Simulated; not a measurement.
# A ladder of settings on glassy CaAl2SiO6 (120 atoms)

One fixed geometry of glassy CaAl2SiO6 (120 atoms) is solved on a ladder of settings. A setting counts as converged where the r.m.s. difference of forces stays under 1 % of the r.m.s. force.

Program: an electronic-structure code. Level of theory: Kohn-Sham DFT, PBE, PAW (set soft_2), plane waves. Results are calculated unless marked as measured.

**Experiments to compare with.** A Ca0.33Al0.67Si0.33O2 glass plate was measured by high-energy x-ray diffraction at 20 K and the Si-O distance was fitted in the PDF (“Polyhedral units and network connectivity in calcium aluminosilicate glasses from high-energy x-ray diffraction”, 2000, arxiv:cond-mat/0007490): nearest Si–O distance 1.6 Å; nearest Al–O distance 1.75 Å; number of O about Al 3.95; nearest Ca–O distance 2.34 Å; number of O about Ca 5.3.

**1. Starting point**

The cell holds 120 atoms: 24 Al, 12 Ca, 72 O and 12 Si. Its edges and angles: a = 11.248 Å, b = 11.248 Å, c = 11.248 Å, α = 90.0°, β = 90.0°, γ = 90.0°. 120 atoms (24 Al, 12 Ca, 72 O, 12 Si) placed at random at 2.9 g/cm³, melted at 4500 K for 20 ps at fixed volume with the Morse and Coulomb pair potential with partial charges (Pedone, Malavasi, Menziani, Cormack and Segre, J. Phys. Chem. B 110, 11780 (2006)). Quenched from 4500 K to 300 K at 20 K/ps and fixed volume, held 20 ps at zero pressure.

Before any run, some limits are plain. The quench rate of 20 K/ps is many orders above laboratory rates, so the cell is likely richer in defects and strain than a real sample. The starting topology of bonds comes from the classical model, and needn't be the one that DFT or experiment would give. Only the Γ point is sampled, in a cell whose shortest periodic width is 11 Å.

**2. Plane-wave single point**

The first run fixes the reference, at a cutoff of 420 eV.

Contents of input.yaml:

```yaml
crystal:
  lattice:
    - [11.24782, 0.0, 0.0]
    - [0.0, 11.24782, 0.0]
    - [0.0, 0.0, 11.24782]
  atoms:
    - { symbol: Al, position: [0.52514, 0.70291, 0.72726] }
    - { symbol: Al, position: [0.72908, 0.96114, 0.96148] }
    - { symbol: Al, position: [0.47548, 0.2837, 0.41708] }
    - { symbol: Al, position: [0.33028, 0.40784, 0.82371] }
    - { symbol: Al, position: [0.27521, 0.10094, 0.44572] }
    - { symbol: Al, position: [0.06492, 0.48697, 0.89818] }
    - { symbol: Al, position: [0.9747, 0.94059, 0.12287] }
    - { symbol: Al, position: [0.63957, 0.73753, 0.12526] }
    - { symbol: Al, position: [0.7168, 0.02872, 0.53308] }
    - { symbol: Al, position: [0.92675, 0.86426, 0.55433] }
    - { symbol: Al, position: [0.58928, 0.52677, 0.37713] }
    - { symbol: Al, position: [0.12229, 0.37261, 0.10266] }
    - { symbol: Al, position: [0.86373, 0.59384, 0.47252] }
    - { symbol: Al, position: [0.67589, 0.3111, 0.18274] }
    - { symbol: Al, position: [0.51139, 0.47125, 0.6142] }
    - { symbol: Al, position: [0.85518, 0.72788, 0.9474] }
    - { symbol: Al, position: [0.86799, 0.1158, 0.30714] }
    - { symbol: Al, position: [0.09288, 0.68616, 0.08117] }
    - { symbol: Al, position: [0.73105, 0.52885, 0.99] }
    - { symbol: Al, position: [0.74108, 0.87222, 0.7401] }
    - { symbol: Al, position: [0.26373, 0.4458, 0.31433] }
    - { symbol: Al, position: [0.13794, 0.11031, 0.19559] }
    - { symbol: Al, position: [0.90938, 0.51369, 0.16138] }
    - { symbol: Al, position: [0.71471, 0.15144, 0.76909] }
    - { symbol: Ca, position: [0.19312, 0.3604, 0.5972] }
    - { symbol: Ca, position: [0.43823, 0.1737, 0.68017] }
    - { symbol: Ca, position: [0.75828, 0.32463, 0.50203] }
    - { symbol: Ca, position: [0.62686, 0.0205, 0.22809] }
    - { symbol: Ca, position: [0.0582, 0.88776, 0.85398] }
    - { symbol: Ca, position: [0.30908, 0.91223, 0.15516] }
    - { symbol: Ca, position: [0.39187, 0.23006, 0.16709] }
    - { symbol: Ca, position: [0.19011, 0.90228, 0.61922] }
    - { symbol: Ca, position: [0.88288, 0.22386, 0.03885] }
    - { symbol: Ca, position: [0.29332, 0.63404, 0.58182] }
    - { symbol: Ca, position: [0.38561, 0.54644, 0.04442] }
    - { symbol: Ca, position: [0.19169, 0.15343, 0.90788] }
    - { symbol: O, position: [0.37846, 0.46476, 0.68847] }
    - { symbol: O, position: [0.98588, 0.11269, 0.22109] }
    - { symbol: O, position: [0.58479, 0.01386, 0.00606] }
    - { symbol: O, position: [0.11871, 0.99306, 0.08022] }
    - { symbol: O, position: [0.86136, 0.01007, 0.02945] }
    - { symbol: O, position: [0.55257, 0.33584, 0.54783] }
    - { symbol: O, position: [0.83526, 0.61361, 0.06292] }
    - { symbol: O, position: [0.8984, 0.61659, 0.27936] }
    - { symbol: O, position: [0.98021, 0.24611, 0.6549] }
    - { symbol: O, position: [0.78938, 0.40741, 0.10382] }
    - { symbol: O, position: [0.92237, 0.2471, 0.39995] }
    - { symbol: O, position: [0.26843, 0.27689, 0.76801] }
    - { symbol: O, position: [0.43187, 0.3743, 0.92785] }
    - { symbol: O, position: [0.51743, 0.16113, 0.32154] }
    - { symbol: O, position: [0.39413, 0.86388, 0.97155] }
    - { symbol: O, position: [0.58732, 0.2234, 0.83394] }
    - { symbol: O, position: [0.4312, 0.01713, 0.81219] }
    - { symbol: O, position: [0.74268, 0.78011, 0.24175] }
    - { symbol: O, position: [0.76768, 0.03515, 0.38876] }
    - { symbol: O, position: [0.71701, 0.56225, 0.4527] }
    - { symbol: O, position: [0.2366, 0.46788, 0.16539] }
    - { symbol: O, position: [0.99333, 0.39583, 0.23006] }
    - { symbol: O, position: [0.13047, 0.7197, 0.22032] }
    - { symbol: O, position: [0.51385, 0.84328, 0.41516] }
    - { symbol: O, position: [0.8627, 0.83032, 0.82916] }
    - { symbol: O, position: [0.78883, 0.40482, 0.69415] }
    - { symbol: O, position: [0.61643, 0.56813, 0.69062] }
    - { symbol: O, position: [0.23266, 0.06332, 0.30131] }
    - { symbol: O, position: [0.83169, 0.23273, 0.83926] }
    - { symbol: O, position: [0.87106, 0.61811, 0.64698] }
    - { symbol: O, position: [0.23548, 0.70726, 0.99934] }
    - { symbol: O, position: [0.21356, 0.47287, 0.89078] }
    - { symbol: O, position: [0.72077, 0.81865, 0.01009] }
    - { symbol: O, position: [0.93864, 0.88255, 0.25797] }
    - { symbol: O, position: [0.60892, 0.60521, 0.05039] }
    - { symbol: O, position: [0.54712, 0.6374, 0.28103] }
    - { symbol: O, position: [0.48355, 0.55418, 0.48711] }
    - { symbol: O, position: [0.24542, 0.81976, 0.80077] }
    - { symbol: O, position: [0.72874, 0.01176, 0.8182] }
    - { symbol: O, position: [0.44126, 0.78178, 0.61511] }
    - { symbol: O, position: [0.7585, 0.1847, 0.20224] }
    - { symbol: O, position: [0.52535, 0.8324, 0.18837] }
    [... 36 atom lines left out ...]
    - { symbol: Si, position: [0.04367, 0.11664, 0.62211] }
    - { symbol: Si, position: [0.56841, 0.32232, 0.93386] }
    - { symbol: Si, position: [0.8645, 0.7685, 0.29527] }
    - { symbol: Si, position: [0.76061, 0.5486, 0.72404] }
    - { symbol: Si, position: [0.3216, 0.76215, 0.89683] }
    - { symbol: Si, position: [0.4836, 0.76196, 0.30334] }
kpoints:
  mp_grid: { grid: [1, 1, 1] }
hamiltonian:
  xc: pbe
scf:
  occupations: { method: fixed }
output:
  forces: true
  stress: true
  populations: true
  dos:
    method: { smearing: { sigma: 0.15 } }
    de: 0.1
    projected: { site_lists: { Al: [Al], Ca: [Ca], O: [O], Si: [Si] } }
  eigenvalues: true
  write_density: true
  write_potential: true
  volumetric_format: npy
```

On the command line:

```bash
$ dft run input.yaml --threads 8 --pin off --max-ram 15872MiB --backend cpu --events-out ev --progress --plain --runs-dir out
```

Numbers of over 12 decimals in the logs are rounded to 6 here.

Log:

```text
Engine: dft, x86_64-unknown-linux-gnu
Pseudopotentials: kind: paw
Pseudopotential: Al, paw, valence charge 3, recommended cutoff 420 eV (normal), Al.paw
Pseudopotential: Ca, paw, valence charge 10, recommended cutoff 420 eV (normal), Ca.paw
Pseudopotential: O, paw, valence charge 6, recommended cutoff 420 eV (normal), O.paw
Pseudopotential: Si, paw, valence charge 4, recommended cutoff 420 eV (normal), Si.paw
[... 5 lines on functional and potentials left out ...]
Crystal: 120 atoms, lattice volume = 1423.001 Å³
Basis set: ecut = 420 eV, 27825 PW (Γ), exchange–correlation on 160×160×160 points (8 copies of the dense FFT grid, shifted against one another)
Bands: 456, of which v1, the nominal top of the filled ones, is band 336 counted from 1 (335 counted from 0)
Symmetry: 1 space group operations
Space group: P1 (ITA 1), of the structure as read, at distance tolerance 1.1e-4 Å
k-points: 1
[... 9 lines on functional and potentials left out ...]
Initial density: superposition of atomic densities (neutral atoms: chi_scale 0, normalization atom), corrected by the library's trained network
Initial wavefunctions: pseudopotential atomic-orbital guess
Functional: x = pbe(κ = 0.804, μ = 0.219515), c = pbe(β = 0.066725)
SCF iter   1: F=—  HF=-83343.542766 eV  |F-HF|=—  |Δ(HF+E_count)|=         —  Δρ=2.35e-3  dr2=1.26e-1  ethr=1.77e-3  ⟨swp⟩=6.0  Hψ=1618  notcnv=0  defer=118
preconditioner: auto → Resta (q_TF=auto, 2.408 Å⁻¹)  ε∞=3.5  [insulator: Δε(μ)=3.502 eV  Ē_g=15.953 eV  n_scr=340 (ndim 8)  ℏωp=25.1 eV  f_vac=0.039  ε∞_Penn≈3.5]
SCF iter   2: F=—  HF=-83343.555716 eV  |F-HF|=—  |Δ(HF+E_count)|=   1.29e-2  Δρ=1.22e-3  dr2=2.89e-2  ethr=1.88e-5  ⟨swp⟩=2.0  Hψ=851  notcnv=0  defer=118
SCF iter   3: F=—  HF=-83343.556489 eV  |F-HF|=—  |Δ(HF+E_count)|=   7.74e-4  Δρ=5.40e-4  dr2=7.07e-3  ethr=4.31e-6  ⟨swp⟩=3.0  Hψ=564  notcnv=0  defer=118
SCF iter   4: F=—  HF=-83343.555981 eV  |F-HF|=—  |Δ(HF+E_count)|=   5.08e-4  Δρ=1.88e-4  dr2=5.12e-4  ethr=1.05e-6  ⟨swp⟩=3.0  Hψ=564  notcnv=0  defer=118
SCF iter   5: F=—  HF=-83343.556013 eV  |F-HF|=—  |Δ(HF+E_count)|=   3.20e-5  Δρ=9.64e-5  dr2=1.17e-4  ethr=7.63e-8  ⟨swp⟩=2.0  Hψ=577  notcnv=0  defer=118
SCF iter   6: F=—  HF=-83343.556027 eV  |F-HF|=—  |Δ(HF+E_count)|=   1.37e-5  Δρ=4.33e-5  dr2=2.27e-5  ethr=1.75e-8  ⟨swp⟩=2.0  Hψ=577  notcnv=0  defer=118
SCF iter   7: F=—  HF=-83343.553344 eV  |F-HF|=—  |Δ(HF+E_count)|=   2.68e-3  Δρ=1.34e-5  dr2=2.27e-6  ethr=3.38e-9  ⟨swp⟩=2.0  Hψ=783  notcnv=0  defer=117
SCF iter   8: F=—  HF=-83343.553345 eV  |F-HF|=—  |Δ(HF+E_count)|=   1.79e-6  Δρ=9.54e-6  dr2=1.06e-6  ethr=3.38e-10  ⟨swp⟩=2.0  Hψ=612  notcnv=0  defer=117
SCF iter   9: F=-83343.553345 eV  HF=-83343.553345 eV  |F-HF|=1.72e-8  |Δ(HF+E_count)|=   2.19e-8  Δρ=2.07e-6  dr2=5.85e-8  ethr=1.49e-11  ⟨swp⟩=21.0  Hψ=4901  notcnv=0
SCF 1 converged in 9 iterations: F = -83343.553345 eV  dr2 = 5.85e-8
  greatest PAW one-centre occupation: 0.995 electrons in one spin orbital (limit 2), on the Ca atom at site 32 (counted from 0), in its partial waves of l = 0
SCF converged after 9 iterations
Free energy (F): -83343.553345 eV
Harris-Foulkes:  -83343.553345 eV  (|F-HF|=1.72e-8)
Internal energy: -83343.553345 eV  (E = F + TS)
E sigma→0 (E₀):  -83343.553345 eV
Fermi energy:    5.924998 eV
--- Per-component energies (eV) ---
  E_band       = -2482.158698
  E_kinetic    = 17394.906824
  E_local      = -38399.122181  (includes V_loc(G=0)·N_el)
  E_nonlocal   = 4764.145616
  E_hartree    = 13761.979542
  E_xc         = -8682.725025
  E_vxc        = -10229.783913  (∫ρ·V_xc dr)
  E_paw        = -39117.663949  (= ΣΔE_a)
  E_vpaw       = -3536.434832  (= ΣTr[D̂ρ^β])
  E_aug_tail   = 0.182481  (compensation charges beyond the density's cutoff)
  E_ewald      = -33065.256653
  E_smearing   = -0.000000  (= −TS)
  E_closure    = 0.000000  (closes the sum)
  Σ components = -83343.553345   (vs F -83343.553345, Δ=0.00e0)
--- Forces (eV/Å), atoms counted from 1 ---
  atom   1  Al    -1.79710081    -0.32324015     0.42645224
  atom   2  Al     0.04955006     0.05313067     1.37852381
  atom   3  Al     1.09887071     0.22869130    -1.79497499
  atom   4  Al    -1.77180672    -0.71464340    -1.33711902
  atom   5  Al    -0.13452443     0.30999702    -0.44715816
  atom   6  Al    -0.50008630     0.55566035     0.81025377
  atom   7  Al    -0.81633177     0.33076843    -2.00095540
  atom   8  Al     1.61866953    -0.26207321    -0.52635216
  atom   9  Al    -0.77858068    -0.94596257     0.41808693
  atom  10  Al    -0.42367514    -0.68438188    -0.40536444
  atom  11  Al     0.40657232    -0.43443622    -0.12838798
  atom  12  Al     0.30791602     1.62663452     2.17277802
  atom  13  Al    -0.41643582     0.55054767    -1.86627116
  atom  14  Al     1.52549171     2.27535209     1.16840722
[...]
atom 119  Si     1.03368386     0.12179988     1.45047489
  atom 120  Si    -0.18477734    -0.96591275     0.96032047
  max |Σ_I F_I| component: 1.09e-4 eV/Å
--- Stress (GPa, compression-positive) ---
        9.269404       2.274525       0.902276
        2.274516       7.803173      -0.852653
        0.902266      -0.852650       9.532338
  P = ⅓ Tr σ = 8.8683 GPa (88.683 kbar)
--- Band table (eV) ---
  k-point 0: bands = ["-33.6218", "-33.4839", "-33.4829", "-33.4361", [... 440 levels ...], "14.9775", "15.0061", "15.0274", "15.0975", "15.1601", "15.1907", "15.2405", "15.2715", "15.2772", "15.3502", "15.3752", "15.4147"]
--- Löwdin populations: 120 sites ---
  site symbol       q [e]
     0     Al      1.6439
     1     Al      1.7004
     2     Al      1.8181
[...]
119     Si      2.2915
  spilling = 0.011914 (of n_electrons = 672.000000)
```

It took 14 s on 8 threads of Intel Xeon Platinum 8259CL at 2.50GHz (Skylake/Cascade Lake), shared host; peak memory 2.2 GiB.

Reading the cycles: dr2 is the Hartree energy of the density residual (eV), the measure of convergence; HF is the Harris–Foulkes estimate of the energy, which meets the free energy F at convergence.

The run gave:

```yaml
free_energy: -83343.5533 eV
free_energy_per_atom: -694.5296 eV/atom
scf_cycles: 9
pressure: 8.868 GPa
r_m_s_force_component: 1.249 eV/Å
longest_force: 7.813 eV/Å
fermi_energy: 5.925 eV
spacing_of_highest_filled_and_lowest_empty_level: 3.454 eV
spilling_of_the_projection: 0.01191
```

The r.m.s. force component of 1.2 eV/Å and the pressure of 8.9 GPa set the scale for the differences below.

**3. Functional PBEsol**

PBEsol restores the gradient expansion of exchange for slowly varying densities and usually gives shorter bonds in solids than PBE.

This step: Kohn-Sham DFT, PBEsol, PAW (set soft_2), plane waves.

input.yaml, the sections that differ from step 2:

```yaml
hamiltonian:
  xc: pbesol
output:
  forces: true
  stress: true
  populations: true
  dos:
    method: { smearing: { sigma: 0.08 } }
    de: 0.1
    projected: { site_lists: { Al: [Al], Ca: [Ca], O: [O], Si: [Si] } }
  eigenvalues: true
# crystal, kpoints, scf: as in step 2
```

Log:

```text
[...]
Crystal: 120 atoms, lattice volume = 1423.001 Å³
Basis set: ecut = 420 eV, 27825 PW (Γ), exchange–correlation on 160×160×160 points (8 copies of the dense FFT grid, shifted against one another)
Bands: 456, of which v1, the nominal top of the filled ones, is band 336 counted from 1 (335 counted from 0)
Symmetry: 1 space group operations
[...]
k-points: 1
[...]
SCF iter   1: F=—  HF=-82111.811161 eV  |F-HF|=—  |Δ(HF+E_count)|=         —  Δρ=1.27e-2  dr2=1.91e0  ethr=1.77e-3  ⟨swp⟩=6.0  Hψ=1618  notcnv=0  defer=118
[...]
SCF iter   9: F=—  HF=-82111.295378 eV  |F-HF|=—  |Δ(HF+E_count)|=   4.50e-7  Δρ=4.07e-6  dr2=2.16e-7  ethr=2.61e-10  ⟨swp⟩=2.0  Hψ=616  notcnv=0  defer=116
SCF iter  10: F=-82111.295378 eV  HF=-82111.295378 eV  |F-HF|=2.03e-8  |Δ(HF+E_count)|=   1.06e-7  Δρ=1.39e-6  dr2=3.05e-8  ethr=1.49e-11  ⟨swp⟩=19.0  Hψ=3285  notcnv=0
SCF 1 converged in 10 iterations: F = -82111.295378 eV  dr2 = 3.05e-8
[...]
SCF converged after 10 iterations
Free energy (F): -82111.295378 eV
[...]
Internal energy: -82111.295378 eV  (E = F + TS)
E sigma→0 (E₀):  -82111.295378 eV
Fermi energy:    5.787183 eV
[...]
Σ components = -82111.295378   (vs F -82111.295378, Δ=0.00e0)
--- Forces (eV/Å), atoms counted from 1 ---
  atom   1  Al    -1.79405546    -0.33233529     0.41338879
  atom   2  Al     0.05685077     0.03349386     1.35161379
  atom   3  Al     1.08068173     0.24327440    -1.78102662
  atom   4  Al    -1.75899013    -0.71694531    -1.32717544
[...]
atom 120  Si    -0.18787198    -0.94183893     0.94651988
  max |Σ_I F_I| component: 8.72e-5 eV/Å
--- Stress (GPa, compression-positive) ---
        5.536683       2.232478       0.910792
        2.232472       4.070481      -0.808379
        0.910783      -0.808377       5.755917
  P = ⅓ Tr σ = 5.1210 GPa (51.210 kbar)
--- Band table (eV) ---
[...]
--- Löwdin populations: 120 sites ---
  site symbol       q [e]
     0     Al      1.6713
     1     Al      1.7283
     2     Al      1.8457
[...]
119     Si      2.3171
  spilling = 0.012205 (of n_electrons = 672.000000)
```

Wall time 13 s (8 threads); peak memory 2.2 GiB; 88 s of CPU time.

Forces differ from the reference by 35 meV/Å r.m.s., 2.8 % of their size; the pressure by -3.7 GPa and the gap by -0.11 eV.

**4. Cutoff 500 eV**

The basis is enlarged, to see how much basis error the reference still holds. It goes from 420 to 500 eV.

This step: Kohn-Sham DFT, PBE, PAW (set soft_2), plane waves.

input.yaml, as its differences from that of step 3:

```diff
@@ -10,3 +10,3 @@
 hamiltonian:
-  xc: pbesol
+  xc: pbe
 scf:
@@ -22 +22,3 @@
   eigenvalues: true
+basis:
+  ecutwfc: "500 eV"
```

Log:

```text
[...]
Crystal: 120 atoms, lattice volume = 1423.001 Å³
Basis set: ecut = 500 eV, 36137 PW (Γ), exchange–correlation on 180×180×180 points (8 copies of the dense FFT grid, shifted against one another)
Bands: 456, of which v1, the nominal top of the filled ones, is band 336 counted from 1 (335 counted from 0)
Symmetry: 1 space group operations
[...]
k-points: 1
[...]
SCF iter   1: F=—  HF=-83343.903666 eV  |F-HF|=—  |Δ(HF+E_count)|=         —  Δρ=2.56e-3  dr2=1.29e-1  ethr=1.77e-3  ⟨swp⟩=6.0  Hψ=1618  notcnv=0  defer=118
[...]
SCF iter   8: F=—  HF=-83343.917839 eV  |F-HF|=—  |Δ(HF+E_count)|=   1.76e-6  Δρ=1.02e-5  dr2=1.24e-6  ethr=3.32e-10  ⟨swp⟩=2.0  Hψ=594  notcnv=0  defer=117
SCF iter   9: F=-83343.917839 eV  HF=-83343.917839 eV  |F-HF|=2.19e-8  |Δ(HF+E_count)|=   3.25e-9  Δρ=1.98e-6  dr2=5.81e-8  ethr=1.49e-11  ⟨swp⟩=18.0  Hψ=3561  notcnv=0
SCF 1 converged in 9 iterations: F = -83343.917839 eV  dr2 = 5.81e-8
[...]
SCF converged after 9 iterations
Free energy (F): -83343.917839 eV
[...]
Internal energy: -83343.917839 eV  (E = F + TS)
E sigma→0 (E₀):  -83343.917839 eV
Fermi energy:    5.925200 eV
[...]
Σ components = -83343.917839   (vs F -83343.917839, Δ=0.00e0)
--- Forces (eV/Å), atoms counted from 1 ---
  atom   1  Al    -1.79805879    -0.32468885     0.42595247
  atom   2  Al     0.04957455     0.05343438     1.37849365
  atom   3  Al     1.09995416     0.22916218    -1.79533921
  atom   4  Al    -1.77157671    -0.71442983    -1.33727098
[...]
atom 120  Si    -0.18469729    -0.96624812     0.96059123
  max |Σ_I F_I| component: 1.17e-4 eV/Å
--- Stress (GPa, compression-positive) ---
        9.282390       2.274709       0.902683
        2.274699       7.815855      -0.851865
        0.902673      -0.851863       9.545280
  P = ⅓ Tr σ = 8.8812 GPa (88.812 kbar)
--- Band table (eV) ---
[...]
--- Löwdin populations: 120 sites ---
  site symbol       q [e]
     0     Al      1.6449
     1     Al      1.7014
     2     Al      1.8192
[...]
119     Si      2.2924
  spilling = 0.011972 (of n_electrons = 672.000000)
```

The job ended after 16 s (8 threads; peak memory 2.8 GiB; 1.8 min of CPU time).

Forces differ from the reference by 0.66 meV/Å r.m.s., 0.052 % of their size, well within a tolerance of 1 %; the energy by -3.0 meV/atom.

[end of part 1 of 4]

[Logs are printed without paths, hosts, clocks, repeated set-up lines and the standing remarks that a program may print on its own settings, such as how far it seeks lower states.]

[Hosts, paths, dates, database ids (printed as entryN), source tags and the programs' standing remarks are cut or masked in the printed files.]
